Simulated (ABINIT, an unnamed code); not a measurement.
# CsCaH3 (Pm-3m): G0W0 on several meshes in ABINIT, part 2 of 2

How does the mesh move the gap of CsCaH3 (Pm-3m)?

ABINIT 10.8.3.22 (patched build); LDA and many-body steps on it, plane waves. Known limits of the many-body steps: not at the basis limit; no spin-orbit coupling; coarse k mesh.

So far. Step 4 (2×2×2): The gap on the mesh goes from 2.81 eV to 5.09 eV, a correction of +2.28 eV. Step 5 (Empty states on the mesh, 4×4×4 mesh, 82 bands): On this mesh the gap is 2.810 eV.

**7. 4×4×4**

This step: G0W0 on LDA, plane waves, norm-conserving pseudopotentials.

Contents of run.abi:

```
acell 3*1.0 Angstrom
rprim 
  4.621186000000 0.000000000000 0.000000000000
  0.000000000000 4.621186000000 0.000000000000
  0.000000000000 0.000000000000 4.621186000000
ntypat 3
znucl 55 20 1
natom 5
typat 1 2 3 3 3
xred 
  0.000000000000 0.000000000000 0.000000000000
  0.500000000000 0.500000000000 0.500000000000
  0.500000000000 0.000000000000 0.500000000000
  0.000000000000 0.500000000000 0.500000000000
  0.500000000000 0.500000000000 0.000000000000
pp_dirpath "pseudos"
pseudos "Cs.upf, Ca.upf, H.upf"
ecut 31
ngkpt 4 4 4
nshiftk 1
shiftk 0 0 0
kptopt 1
chksymbreak 0
istwfk *1
occopt 1
irdwfk 1
optdriver 4
nband 76
gwcalctyp 0
ecutsigx 31
symsigma 1
nkptgw 2
kptgw 
  0.5000000000 0.5000000000 0.0000000000
  0.0000000000 0.0000000000 0.0000000000
bdgw 
  10 14
  10 14
ecuteps 4.2
irdscr 1
ppmodel 1
indata_prefix "in"
outdata_prefix "out"
tmpdata_prefix "tmp"
```

Launch:

```
abinit run.abi > log
```

Numbers of over 12 decimals in the logs are rounded to 6 here.

Output:

```text
.Version 10.8.3.22 of ABINIT. v10.8.2 released Aug 2026.

 Symmetries : space group Pm -3 m (#221); Bravais cP (primitive cubic)
[... echo of the input left out ...]
== DATASET  1 ==================================================================
-   mpi_nproc: 1, omp_nthreads: -1 (-1 if OMP is not activated)

--- !DatasetInfo
iteration_state: {dtset: 1, }
dimensions: {natom: 5, nkpt: 10, mband: 76, nsppol: 1, nspinor: 1, nspden: 1, mpw: 5520, }
cutoff_energies: {ecut:  31.0, pawecutdg:  -1.0, }
electrons: {nelect:   2.20000000E+01, charge:   0.00000000E+00, occopt:   1.00000000E+00, tsmear:   1.00000000E-02, }

 SIGMA: Calculation of the GW corrections

 Based on a program developped by R.W. Godby, V. Olevano, G. Onida, and L. Reining.
 Incorporated in ABINIT by V. Olevano, G.-M. Rignanese, and M. Torrent.
.Using double precision arithmetic ; gwpc =  8

[... cell and pseudopotentials left out ...]
--------------------------------------------------------------------------------

 ==== K-mesh for the wavefunctions ====
 Number of points in the irreducible wedge :    10
[... list of points left out ...]
 Together with 48 symmetry operations and time-reversal symmetry
 yields    64 points in the full Brillouin Zone.

 ==== Q-mesh for screening function ====
 Number of points in the irreducible wedge :    10
[... list of points left out ...]
 Together with 48 symmetry operations and time-reversal symmetry
 yields    64 points in the full Brillouin Zone.

 vcoul_init : cutoff-mode = AUXILIARY_FUNCTION
 q-points for optical limit:   1
     1)      0.000010    0.000020    0.000030
 setmesh: FFT mesh size selected  =    45x   45x   45
          total number of points  =        91125

 Number of electrons calculated from density =   22.0000; Expected =   22.0000
[...]
number of omega for Sigma on real axis              0
 max omega for Sigma on real axis  [eV]           0.00
 zcut for avoiding poles [eV]                     0.10

 EPSILON^-1 parameters (SCR file):
 dimension of the eps^-1 matrix on file            257
 dimension of the eps^-1 matrix used               257
 number of plane-waves for wavefunctions          5449
 number of bands                                    76
 number of q-points in IBZ                          10
 number of frequencies                               2
 number of real frequencies                          1
 number of imag frequencies                          1

 matrix elements of self-energy operator (all in [eV])

 Perturbative Calculation

--- !SelfEnergy_ee
iteration_state: {dtset: 1, }
kpoint     : [   0.500,    0.500,    0.000, ]
spin       : 1
KS_gap     :    2.810
QP_gap     :    5.312
Delta_QP_KS:    2.502
data: !SigmaeeData |
     Band     E0 <VxcDFT>   SigX SigC(E0)      Z dSigC/dE  Sig(E)    E-E0       E
       10   1.393 -10.750 -14.246   1.997   0.784  -0.275 -11.926  -1.176   0.217
       11   1.393 -10.750 -14.246   1.997   0.784  -0.275 -11.926  -1.176   0.217
       12   4.203  -8.805  -4.030  -3.172   0.827  -0.209  -7.479   1.326   5.529
[...]
--- !SelfEnergy_ee
iteration_state: {dtset: 1, }
kpoint     : [   0.000,    0.000,    0.000, ]
spin       : 1
KS_gap     :    6.031
QP_gap     :    9.385
Delta_QP_KS:    3.354
data: !SigmaeeData |
     Band     E0 <VxcDFT>   SigX SigC(E0)      Z dSigC/dE  Sig(E)    E-E0       E
[...]
13   6.757 -12.790  -5.796  -4.055   0.795  -0.257 -10.452   2.338   9.095
       14   6.757 -12.790  -5.796  -4.055   0.795  -0.257 -10.452   2.338   9.095

== END DATASET(S) ==============================================================
================================================================================

 -outvars: echo values of variables after computation  --------
           etotal      0.0000000000E+00
            nband          76
             nkpt          10
          spgroup         221
 [... the other variables as echoed above ...]

 Calculation completed.
```

Numbers from this step:

```
G0W0 gap on the points computed              : 5.312 eV
starting gap on the mesh                     : 2.810 eV
k of the valence top                         : 0.5, 0.5, 0
k of the conduction bottom                   : 0.5, 0.5, 0
Z at the valence top                         : 0.784
Z at the conduction bottom                   : 0.827
least direct G0W0 gap on the computed points : 5.312 eV
```

Against G0W0 in ABINIT (2×2×2 mesh, 76 bands, screening to 114.3 eV, Godby-Needs plasmon pole), the gap moves by +0.224 eV.

**8. Side by side**

```
  run   mesh  bands  screening cutoff (eV)  DFT gap (eV)  gap on the mesh (eV)  direct (eV)  ε∞ used
2×2×2  2×2×2     76                  114.3         2.810                 5.088        5.088     4.33
4×4×4  4×4×4     76                  114.3         2.810                 5.312        5.312     3.41
```

**9. What came out**

```
2×2×2        : 5.088 eV
4×4×4        : 5.312 eV
known limits : not at the basis limit; no spin-orbit coupling; coarse k mesh
```

In words: 4×4×4: +0.224 eV against 2×2×2. Bands and cutoff are finite, so the gap is not at the basis limit. The miss can reach some tenths of an eV and take either sign; the mesh is an error of its own. In the G0W0 runs levels were corrected at 2 k points alone, so a gap called «on the mesh» is the least over those, and an edge elsewhere would be missed. The 2×2×2 mesh is coarse for this cell, which bears on the long-range parts of exchange and screening. This is the ideal cubic cell; many perovskites, halides above all, are cubic only on average, and local tilts or off-centring can widen the gap. The many-body steps are scalar-relativistic: spin-orbit coupling is not in them.

[Paths, hosts, dates, memory and timing lines, banners, echoed tables and standing remarks are left out of the program output.]

[Logs are printed without paths, hosts, clocks, repeated set-up lines and the standing remarks that a program may print on its own settings, such as how far it seeks lower states.]

[Runs of the session that timed out or met a known fault of the program may be left out.]

[Hosts, paths, dates, database ids (printed as entryN), source tags and the programs' standing remarks are cut or masked in the printed files.]

[G0W0 gaps are taken among the corrected bands and points alone; a level outside them can change the order at an edge.]

[Where the unnamed code stands beside ABINIT at settings called matched, ABINIT's density can come from a denser mesh and the files from another edition; pairs whose starting gaps differed by over 0.03 eV were left out, so agreement reads better than it is.]
